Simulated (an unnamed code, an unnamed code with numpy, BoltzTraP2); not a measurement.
# ZnBr2: band edges, effective masses and transport, part 3 of 4

How do electrons and holes move in ZnBr2? Find the band edges, their curvature and the transport coefficients against doping.

unnamed code; DFT PBEsol, scalar-relativistic, plane waves, PAW.

So far, gap on the ground-state mesh (eV): step 2 (a first look on a coarse mesh) 3.07; step 3 (relaxation, k-mesh 6×6×4) 3.22; step 4 (relaxation, k-mesh 8×8×4) 3.21; step 5 (tight relaxation) 3.21.

## 9. Curvature at the band edges

The curvature is taken from levels at small steps around each extremum, in 13 directions and at two step lengths.

Contents of input.yaml:

```yaml
crystal:
  lattice:
    - [3.2112317813, -1.857685453, -0.2068626565]
    - [3.2112317813, 1.857685453, -0.2068626565]
    - [-1.7161546028, 0.0, 6.6561163574]
  atoms:
    - { symbol: Zn, position: [0.0, 0.0, 0.0] }
    - { symbol: Br, position: [0.2586139765, 0.2586139765, 0.7752239056] }
    - { symbol: Br, position: [0.7413860235, 0.7413860235, 0.2247760944] }
kpoints:
  mp_grid: { grid: [8, 8, 4] }
hamiltonian:
  xc: pbesol
scf:
  occupations: { method: gaussian, width: 0.01 }
  n_extra_bands: 9
output:
  eigenvalues: true
  eigenstates:
    kpoints:
      - [-0.5, -0.5, 0.0]
      - [-0.495911333, -0.495911333, -0.002185076]
      - [-0.502365279, -0.497634721, 0.0]
      - [-0.500263386, -0.500263386, 0.008474831]
      - [-0.49878138, -0.495436371, -0.001545082]
      - [-0.495436371, -0.49878138, -0.001545082]
      - [-0.497295117, -0.497295117, 0.004447528]
      - [-0.496922634, -0.496922634, -0.007537692]
      [... 257 more points cut here ...]
checkpoint:
  read: start.run
  write: ck
  compress: false
  write_wavefunctions: false
  write_every: 100000
```

On the command line:

```bash
dft run input.yaml --threads 2 --pin off --max-ram 5120MiB --backend cpu --events-out ev --progress --plain --runs-dir out
```

Numbers of over 12 decimals in the logs are rounded to 6 here.

The log of the run:

```text
[...]
Crystal: 3 atoms, lattice volume = 78.095 Å³
Basis set: ecut = 420 eV, 1533 PW (Γ)
Bands: 22, of which v1, the nominal top of the filled ones, is band 13 counted from 1 (12 counted from 0)
Symmetry: 4 space group operations
[...]
k-points: 78 of 256
[...]
SCF iter   3: F=-8756.291008 eV  HF=-8756.291008 eV  |F-HF|=2.15e-10  |Δ(HF+E_count)|=  2.36e-11  Δρ=4.38e-7  dr2=6.73e-11  ethr=1.97e-12  ⟨swp⟩=1.0  Hψ=4510  notcnv=0
SCF 1 converged in 3 iterations: F = -8756.291008 eV  dr2 = 6.73e-11
[...]
SCF converged after 3 iterations
Free energy (F): -8756.291008 eV
[...]
Internal energy: -8756.291008 eV  (E = F + TS)
E sigma→0 (E₀):  -8756.291008 eV
Fermi energy:    4.839100 eV
[...]
--- Band table (eV; the first three rows and the last of 78) ---
  k-point 0: bands = [... 9 lower, 2.9028, 2.9030, 3.1604, 3.1606, 6.4526, 8.6367, 11.0778, 11.0802, ... 5 higher]
  k-point 1: bands = [... 9 lower, 2.8761, 2.8767, 3.1846, 3.1852, 6.9809, 8.6486, 11.1239, 11.1260, ... 5 higher]
  k-point 2: bands = [... 9 lower, 2.8531, 2.8541, 3.2051, 3.2061, 7.4930, 8.6379, 11.1725, 11.1743, ... 5 higher]
  k-point 77: bands = [... 9 lower, 1.3348, 1.5926, 2.4370, 2.9269, 6.9229, 9.6550, 11.3311, 11.4566, ... 5 higher]
```

Run time: 8.8 s. Hardware: 2 threads of Arm Neoverse V2, shared host; peak memory 0.45 GiB; 17 s of CPU time.

This step gave:

| Property | Result |
| --- | --- |
| gap | 3.203 eV |
| least direct gap at the extrema | 3.292 eV |

Principal masses from central differences at 0.008 and 0.03 1/Å; none where several bands meet, where no mass tensor could be fitted or where the gap at the point is too small for a parabola. Band extrema:

| band | point | k1 | k2 | k3 | valleys in the zone | degeneracy | E - E_VBM (eV) | direct gap there (eV) | m1 (m_e) | m2 (m_e) | m3 (m_e) | DOS mass of one valley (m_e) | conductivity mass (m_e) | non-parabolicity (1/eV) |
| --- | --- | --- | --- | --- | --- | --- | --- | --- | --- | --- | --- | --- | --- | --- |
| conduction | Y_2 | -0.5 | -0.5 | 0 | 1 | 1 | 3.203 | 3.395 | 0.352 | 0.559 | 0.866 | 0.554 | 0.519 | - |
| conduction | L_2 | 0 | -0.5 | -0.5 | 2 | 1 | 3.203 | 3.395 | 0.352 | 0.559 | 0.869 | 0.555 | 0.519 | - |
| conduction | Γ | 0 | 0 | 0 | 1 | 1 | 3.214 | 3.292 | 0.246 | 0.246 | 0.319 | 0.268 | 0.266 | - |
| valence | (0.12,0.12,0.31) | 0.1224 | 0.1224 | 0.3119 | 2 | 1 | 0 | 4.503 | 0.379 | 3.38 | 6.31 | 2.01 | 0.969 | - |
| valence | (0,0.12,-0.44) | 0 | 0.1225 | -0.4352 | 4 | 1 | -6.00e-4 | 4.505 | 0.378 | 3.36 | 6.38 | 2.01 | 0.968 | - |

Cartesian directions of the cell. Directional masses, by row:

| band | point | branch from the edge | offset from the edge (eV) | m along 100 (m_e) | m along 010 (m_e) | m along 001 (m_e) | m along 110 (m_e) | m along 101 (m_e) | m along 011 (m_e) | m along 111 (m_e) |
| --- | --- | --- | --- | --- | --- | --- | --- | --- | --- | --- |
| conduction | Y_2 | 1 | 0 | 0.594 | 0.352 | 0.796 | 0.442 | 0.584 | 0.488 | 0.479 |
| conduction | L_2 | 1 | 0 | 0.397 | 0.513 | 0.764 | 0.586 | 0.585 | 0.697 | 0.767 |
| conduction | Γ | 1 | 0 | 0.246 | 0.246 | 0.319 | 0.246 | 0.283 | 0.278 | 0.269 |
| valence | (0.12,0.12,0.31) | 1 | 0 | 3.37 | 0.378 | 6.24 | 0.683 | 4.1 | 0.715 | 0.959 |
| valence | (0,0.12,-0.44) | 1 | 0 | 0.487 | 1.14 | 5.84 | 2.23 | 1.02 | 1.76 | 3.35 |

The refined gap is 3.203 eV, within a few meV of the value on the ground-state mesh.

## 10. Transport from the interpolated bands

The bands are interpolated by star functions and summed on a fine mesh. With rigid bands and one relaxation time τ, the Seebeck coefficient is free of τ and the conductivities scale with it.

This step: DFT PBEsol, scalar-relativistic, plane waves, PAW (unnamed code with numpy post-processing).

This step gave:

| Item | Value |
| --- | --- |
| hole density-of-states mass at 300 K | 7.24 m_e, all valleys |
| electron density-of-states mass at 300 K | 1.23 m_e, all valleys; rough where light |
| gap used | 3.203 eV |

Rigid bands, constant relaxation time; rows that the mesh does not resolve are left out. Transport, by row, the first 40 of 47 rows:

| T (K) | doping (cm^-3, + holes) | mu - E_VBM (eV) | S x (uV/K) | S y (uV/K) | S z (uV/K) | sigma/tau x (1/(Ω m s)) | sigma/tau y (1/(Ω m s)) | sigma/tau z (1/(Ω m s)) | kappa_e/tau x (W/(m K s)) | kappa_e/tau y (W/(m K s)) | kappa_e/tau z (W/(m K s)) | S² sigma/tau x (W/(m K² s)) | S² sigma/tau y (W/(m K² s)) | S² sigma/tau z (W/(m K² s)) | R_H, B along z (cm³/C) | Lorenz number (1e-8 V²/K²) | conductivity mass (m_e) | minority/majority carriers | mean S with tau ~ 1/DOS (uV/K) |
| --- | --- | --- | --- | --- | --- | --- | --- | --- | --- | --- | --- | --- | --- | --- | --- | --- | --- | --- | --- |
| 300 | -1.00e21 | 3.469 | -40.8 | -40.9 | -35.6 | 5.80e19 | 5.80e19 | 3.07e19 | 4.14e14 | 4.15e14 | 2.15e14 | 9.64e10 | 9.70e10 | 3.89e10 | -0.00621 | 2.37 | 0.576 | 2.60e-59 | -18.5 |
| 300 | -3.00e20 | 3.325 | -83.3 | -83.1 | -80.1 | 1.87e19 | 1.88e19 | 1.07e19 | 1.25e14 | 1.25e14 | 6.98e13 | 1.30e11 | 1.30e11 | 6.85e10 | -0.0207 | 2.21 | 0.527 | 2.20e-56 | -53.1 |
| 300 | -3.00e19 | 3.207 | -237.6 | -237.6 | -236 | 1.93e18 | 1.94e18 | 1.13e18 | 1.11e13 | 1.12e13 | 6.37e12 | 1.09e11 | 1.09e11 | 6.29e10 | -0.204 | 1.91 | 0.507 | 2.20e-53 | -191.5 |
| 300 | -1.00e19 | 3.174 | -328 | -328 | -326.5 | 6.44e17 | 6.47e17 | 3.77e17 | 3.64e12 | 3.65e12 | 2.09e12 | 6.93e10 | 6.96e10 | 4.02e10 | -0.612 | 1.87 | 0.507 | 2.40e-52 | -279.1 |
| 300 | -3.00e18 | 3.141 | -430.2 | -430.2 | -428.7 | 1.93e17 | 1.94e17 | 1.13e17 | 1.08e12 | 1.09e12 | 6.22e11 | 3.58e10 | 3.59e10 | 2.08e10 | -2.04 | 1.86 | 0.507 | 2.80e-51 | -380.2 |
| 300 | -1.00e18 | 3.112 | -524.5 | -524.5 | -523 | 6.44e16 | 6.47e16 | 3.78e16 | 3.61e11 | 3.62e11 | 2.07e11 | 1.77e10 | 1.78e10 | 1.03e10 | -6.11 | 1.86 | 0.506 | 2.60e-50 | -474.1 |
| 300 | -1.00e17 | 3.052 | -722.7 | -722.7 | -721.2 | 6.44e15 | 6.47e15 | 3.78e15 | 3.60e10 | 3.61e10 | 2.07e10 | 3.37e9 | 3.38e9 | 1.96e9 | -61.1 | 1.85 | 0.506 | 2.60e-48 | -672.1 |
| 300 | 1.00e17 | 0.2196 | 934.6 | 937 | 919.3 | 2.80e15 | 2.74e15 | 3.05e14 | 1.25e10 | 1.23e10 | 1.68e9 | 2.45e9 | 2.40e9 | 2.58e8 | 18.9 | 1.51 | 1.45 | 2.60e-48 | 906 |
| 300 | 1.00e18 | 0.16 | 736.2 | 738.6 | 720.9 | 2.80e16 | 2.74e16 | 3.05e15 | 1.25e11 | 1.23e11 | 1.68e10 | 1.52e10 | 1.49e10 | 1.58e9 | 1.89 | 1.51 | 1.45 | 2.60e-50 | 707.6 |
| 300 | 3.00e18 | 0.1316 | 641.5 | 644 | 626.3 | 8.40e16 | 8.20e16 | 9.14e15 | 3.74e11 | 3.68e11 | 5.04e10 | 3.46e10 | 3.40e10 | 3.59e9 | 0.63 | 1.51 | 1.45 | 2.90e-51 | 613 |
| 300 | 1.00e19 | 0.1004 | 537.9 | 540.3 | 522.6 | 2.80e17 | 2.73e17 | 3.04e16 | 1.25e12 | 1.23e12 | 1.68e11 | 8.10e10 | 7.98e10 | 8.31e9 | 0.189 | 1.51 | 1.45 | 2.60e-52 | 509.5 |
| 300 | 3.00e19 | 0.0716 | 443.5 | 445.9 | 428.3 | 8.38e17 | 8.18e17 | 9.09e16 | 3.74e12 | 3.68e12 | 5.06e11 | 1.65e11 | 1.63e11 | 1.67e10 | 0.0626 | 1.51 | 1.45 | 2.80e-53 | 415.4 |
| 300 | 1.00e20 | 0.0393 | 340.6 | 343 | 325.7 | 2.78e18 | 2.71e18 | 2.99e17 | 1.25e13 | 1.23e13 | 1.71e12 | 3.22e11 | 3.19e11 | 3.17e10 | 0.0184 | 1.53 | 1.46 | 2.40e-54 | 313.6 |
| 300 | 3.00e20 | 0.0076 | 248.2 | 250.6 | 234.5 | 8.18e18 | 8.02e18 | 8.60e17 | 3.76e13 | 3.69e13 | 5.30e12 | 5.04e11 | 5.04e11 | 4.72e10 | 0.00587 | 1.56 | 1.49 | 2.40e-55 | 223.8 |
| 300 | 1.00e21 | -0.0355 | 150.8 | 152.6 | 147 | 2.61e19 | 2.58e19 | 2.52e18 | 1.27e14 | 1.25e14 | 2.00e13 | 5.93e11 | 6.00e11 | 5.43e10 | 0.00162 | 1.67 | 1.56 | 1.30e-56 | 131.9 |
| 600 | -1.00e21 | 3.458 | -80.3 | -80.5 | -68 | 5.69e19 | 5.70e19 | 2.93e19 | 7.66e14 | 7.68e14 | 3.59e14 | 3.68e11 | 3.69e11 | 1.36e11 | -0.00622 | 2.2 | 0.59 | 1.20e-29 | -39.5 |
| 600 | -3.00e20 | 3.306 | -147 | -146.9 | -139.4 | 1.82e19 | 1.83e19 | 1.01e19 | 2.24e14 | 2.24e14 | 1.15e14 | 3.94e11 | 3.95e11 | 1.97e11 | -0.0207 | 2.01 | 0.543 | 7.90e-28 | -101.5 |
| 600 | -1.00e20 | 3.218 | -227.6 | -227.5 | -221.4 | 6.21e18 | 6.22e18 | 3.52e18 | 7.20e13 | 7.22e13 | 3.78e13 | 3.21e11 | 3.22e11 | 1.72e11 | -0.0619 | 1.9 | 0.53 | 1.30e-26 | -178.1 |
| 600 | -3.00e19 | 3.145 | -325.9 | -325.8 | -320.2 | 1.88e18 | 1.88e18 | 1.07e18 | 2.12e13 | 2.13e13 | 1.12e13 | 1.99e11 | 2.00e11 | 1.10e11 | -0.206 | 1.85 | 0.526 | 1.80e-25 | -274.1 |
| 600 | -1.00e19 | 3.085 | -419 | -418.9 | -413.4 | 6.26e17 | 6.28e17 | 3.58e17 | 7.03e12 | 7.04e12 | 3.72e12 | 1.10e11 | 1.10e11 | 6.11e10 | -0.618 | 1.84 | 0.524 | 1.70e-24 | -366.3 |
| 600 | -3.00e18 | 3.021 | -522.2 | -522.1 | -516.7 | 1.88e17 | 1.89e17 | 1.07e17 | 2.10e12 | 2.11e12 | 1.11e12 | 5.12e10 | 5.14e10 | 2.87e10 | -2.06 | 1.83 | 0.524 | 2.00e-23 | -469.2 |
| 600 | -1.00e18 | 2.964 | -616.7 | -616.6 | -611.2 | 6.27e16 | 6.29e16 | 3.58e16 | 7.01e11 | 7.02e11 | 3.71e11 | 2.38e10 | 2.39e10 | 1.34e10 | -6.18 | 1.83 | 0.524 | 1.80e-22 | -563.7 |
| 600 | -1.00e17 | 2.845 | -815 | -814.9 | -809.5 | 6.27e15 | 6.29e15 | 3.58e15 | 7.00e10 | 7.02e10 | 3.71e10 | 4.16e9 | 4.18e9 | 2.35e9 | -61.8 | 1.83 | 0.524 | 1.80e-20 | -762 |
| 600 | 1.00e17 | 0.4934 | 1005 | 1006 | 1076 | 2.30e15 | 2.28e15 | 3.02e14 | 1.87e10 | 1.86e10 | 5.30e9 | 2.32e9 | 2.30e9 | 3.50e8 | 14.5 | 1.46 | 1.73 | 1.80e-20 | 975.8 |
| 600 | 1.00e18 | 0.3744 | 806.2 | 807.2 | 877.8 | 2.30e16 | 2.28e16 | 3.02e15 | 1.87e11 | 1.86e11 | 5.30e10 | 1.49e10 | 1.48e10 | 2.33e9 | 1.45 | 1.46 | 1.73 | 1.80e-22 | 777.4 |
| 600 | 3.00e18 | 0.3175 | 711.5 | 712.6 | 783.2 | 6.90e16 | 6.83e16 | 9.07e15 | 5.62e11 | 5.57e11 | 1.59e11 | 3.49e10 | 3.47e10 | 5.56e9 | 0.483 | 1.46 | 1.73 | 2.00e-23 | 682.7 |
| 600 | 1.00e19 | 0.2552 | 607.8 | 608.8 | 679.6 | 2.30e17 | 2.28e17 | 3.02e16 | 1.87e12 | 1.86e12 | 5.30e11 | 8.49e10 | 8.43e10 | 1.40e10 | 0.145 | 1.46 | 1.73 | 1.80e-24 | 579 |
| 600 | 3.00e19 | 0.1981 | 513.2 | 514.2 | 585.3 | 6.88e17 | 6.82e17 | 9.07e16 | 5.63e12 | 5.57e12 | 1.59e12 | 1.81e11 | 1.80e11 | 3.11e10 | 0.0482 | 1.46 | 1.74 | 2.00e-25 | 484.4 |
| 600 | 1.00e20 | 0.135 | 409.6 | 410.7 | 482.8 | 2.29e18 | 2.26e18 | 3.02e17 | 1.88e13 | 1.86e13 | 5.29e12 | 3.84e11 | 3.82e11 | 7.05e10 | 0.0143 | 1.47 | 1.74 | 1.70e-26 | 380.9 |
| 600 | 3.00e20 | 0.0756 | 315.6 | 316.5 | 391.8 | 6.78e18 | 6.73e18 | 9.08e17 | 5.66e13 | 5.61e13 | 1.59e13 | 6.76e11 | 6.74e11 | 1.39e11 | 0.00466 | 1.49 | 1.76 | 1.80e-27 | 286.9 |
| 600 | 1.00e21 | 0.0042 | 214.1 | 214.8 | 299.9 | 2.18e19 | 2.16e19 | 3.07e18 | 1.91e14 | 1.90e14 | 5.21e13 | 9.97e11 | 9.98e11 | 2.76e11 | 0.00128 | 1.55 | 1.82 | 1.40e-28 | 185.1 |
| 900 | -1.00e21 | 3.44 | -115 | -115.2 | -95 | 5.53e19 | 5.54e19 | 2.73e19 | 1.04e15 | 1.04e15 | 4.35e14 | 7.32e11 | 7.35e11 | 2.46e11 | -0.00625 | 2.03 | 0.613 | 1.40e-19 | -62.2 |
| 900 | -3.00e20 | 3.273 | -194.1 | -194.1 | -179.8 | 1.76e19 | 1.77e19 | 9.40e18 | 3.11e14 | 3.12e14 | 1.40e14 | 6.64e11 | 6.65e11 | 3.04e11 | -0.0208 | 1.9 | 0.568 | 4.00e-18 | -138.9 |
| 900 | -1.00e20 | 3.163 | -280.3 | -280.2 | -267.6 | 5.98e18 | 6.00e18 | 3.26e18 | 1.02e14 | 1.02e14 | 4.71e13 | 4.70e11 | 4.71e11 | 2.33e11 | -0.0622 | 1.84 | 0.555 | 5.00e-17 | -223.5 |
| 900 | -3.00e19 | 3.061 | -380.9 | -380.8 | -368.8 | 1.81e18 | 1.81e18 | 9.90e17 | 3.04e13 | 3.05e13 | 1.41e13 | 2.62e11 | 2.63e11 | 1.35e11 | -0.207 | 1.81 | 0.551 | 6.20e-16 | -323.2 |
| 900 | -1.00e19 | 2.973 | -474.6 | -474.6 | -462.7 | 6.03e17 | 6.05e17 | 3.31e17 | 1.01e13 | 1.01e13 | 4.71e12 | 1.36e11 | 1.36e11 | 7.09e10 | -0.622 | 1.8 | 0.549 | 5.80e-15 | -416.7 |
| 900 | -3.00e18 | 2.879 | -578.1 | -578 | -566.2 | 1.81e17 | 1.82e17 | 9.95e16 | 3.03e12 | 3.04e12 | 1.41e12 | 6.05e10 | 6.06e10 | 3.19e10 | -2.07 | 1.8 | 0.549 | 6.50e-14 | -520 |
| 900 | -1.00e18 | 2.793 | -672.6 | -672.6 | -660.8 | 6.04e16 | 6.05e16 | 3.32e16 | 1.01e12 | 1.01e12 | 4.71e11 | 2.73e10 | 2.74e10 | 1.45e10 | -6.22 | 1.8 | 0.549 | 5.80e-13 | -614.5 |
| 900 | -1.00e17 | 2.615 | -871 | -871 | -859.2 | 6.04e15 | 6.05e15 | 3.32e15 | 1.01e11 | 1.01e11 | 4.71e10 | 4.58e9 | 4.59e9 | 2.45e9 | -62.2 | 1.8 | 0.549 | 5.90e-11 | -812.9 |
| 900 | 1.00e17 | 0.7875 | 1050 | 1050 | 1140 | 1.92e15 | 1.91e15 | 3.76e14 | 2.39e10 | 2.38e10 | 6.80e9 | 2.12e9 | 2.11e9 | 4.89e8 | 8.26 | 1.44 | 2.01 | 5.90e-11 | 1021 |

Mean of the diagonal. The Seebeck coefficient by p-type doping:

| p-type doping (cm^-3) | 300 K (μV/K) | 600 K (μV/K) | 900 K (μV/K) |
| --- | --- | --- | --- |
| 1.0e17 | 930 | 1029 | 1080 |
| 1.0e18 | 732 | 830 | 882 |
| 3.0e18 | 637 | 736 | 787 |
| 1.0e19 | 534 | 632 | 683 |
| 3.0e19 | 439 | 538 | 589 |
| 1.0e20 | 336 | 434 | 485 |
| 3.0e20 | 244 | 341 | 391 |
| 1.0e21 | 150 | 243 | 289 |

The density of states has structure finer than the step of the table below, so its rows give means over 0.2 eV, whole bins alone (the curve runs from -1.5 to 4.7 eV). Peaks (eV: height): -1.42: 2.42, -0.74: 6.42, -0.30: 6.11, 4.38: 3.18.

The density of states by energy, zero at the valence-band maximum; means over each step:

energy (eV), density of states (states/eV/cell) and a bar:
```
     -1.4       2.14 ############
     -1.2       1.74 #########
     -1.0       2.46 #############
     -0.8       4.80 ##########################
     -0.6       5.02 ###########################
     -0.4       5.54 ##############################
     -0.2       4.95 ###########################
      0.0       1.10 ######
      0.2       0.00 
      0.4       0.00 
      0.6       0.00 
      0.8       0.00 
      1.0       0.00 
      1.2       0.00 
      1.4       0.00 
      1.6       0.00 
      1.8       0.00 
      2.0       0.00 
      2.2       0.00 
      2.4       0.00 
      2.6       0.00 
      2.8       0.00 
      3.0       0.00 
      3.2       0.08 
      3.4       0.38 ##
      3.6       0.71 ####
      3.8       1.09 ######
      4.0       1.38 ########
      4.2       2.22 ############
      4.4       2.79 ###############
      4.6       1.34 #######
```

Settings: bands on 14×14×6 points, 1778 star functions (5 a point), sums on 70×70×33; no shift of the gap.

The thermal density-of-states mass of electrons, 1.2 mₑ, differs from 0.55 mₑ from the curvature and the valley count: further valleys within a few kT add their states.

(Part 3 of 4 ends here.)

[Launcher and loader lines and one remark on files are left out of these logs.]

[Logs are printed without paths, hosts, clocks, repeated set-up lines and the standing remarks that a program may print on its own settings, such as how far it seeks lower states.]

[Hosts, paths, dates, database ids (printed as entryN), source tags and the programs' standing remarks are cut or masked in the printed files.]
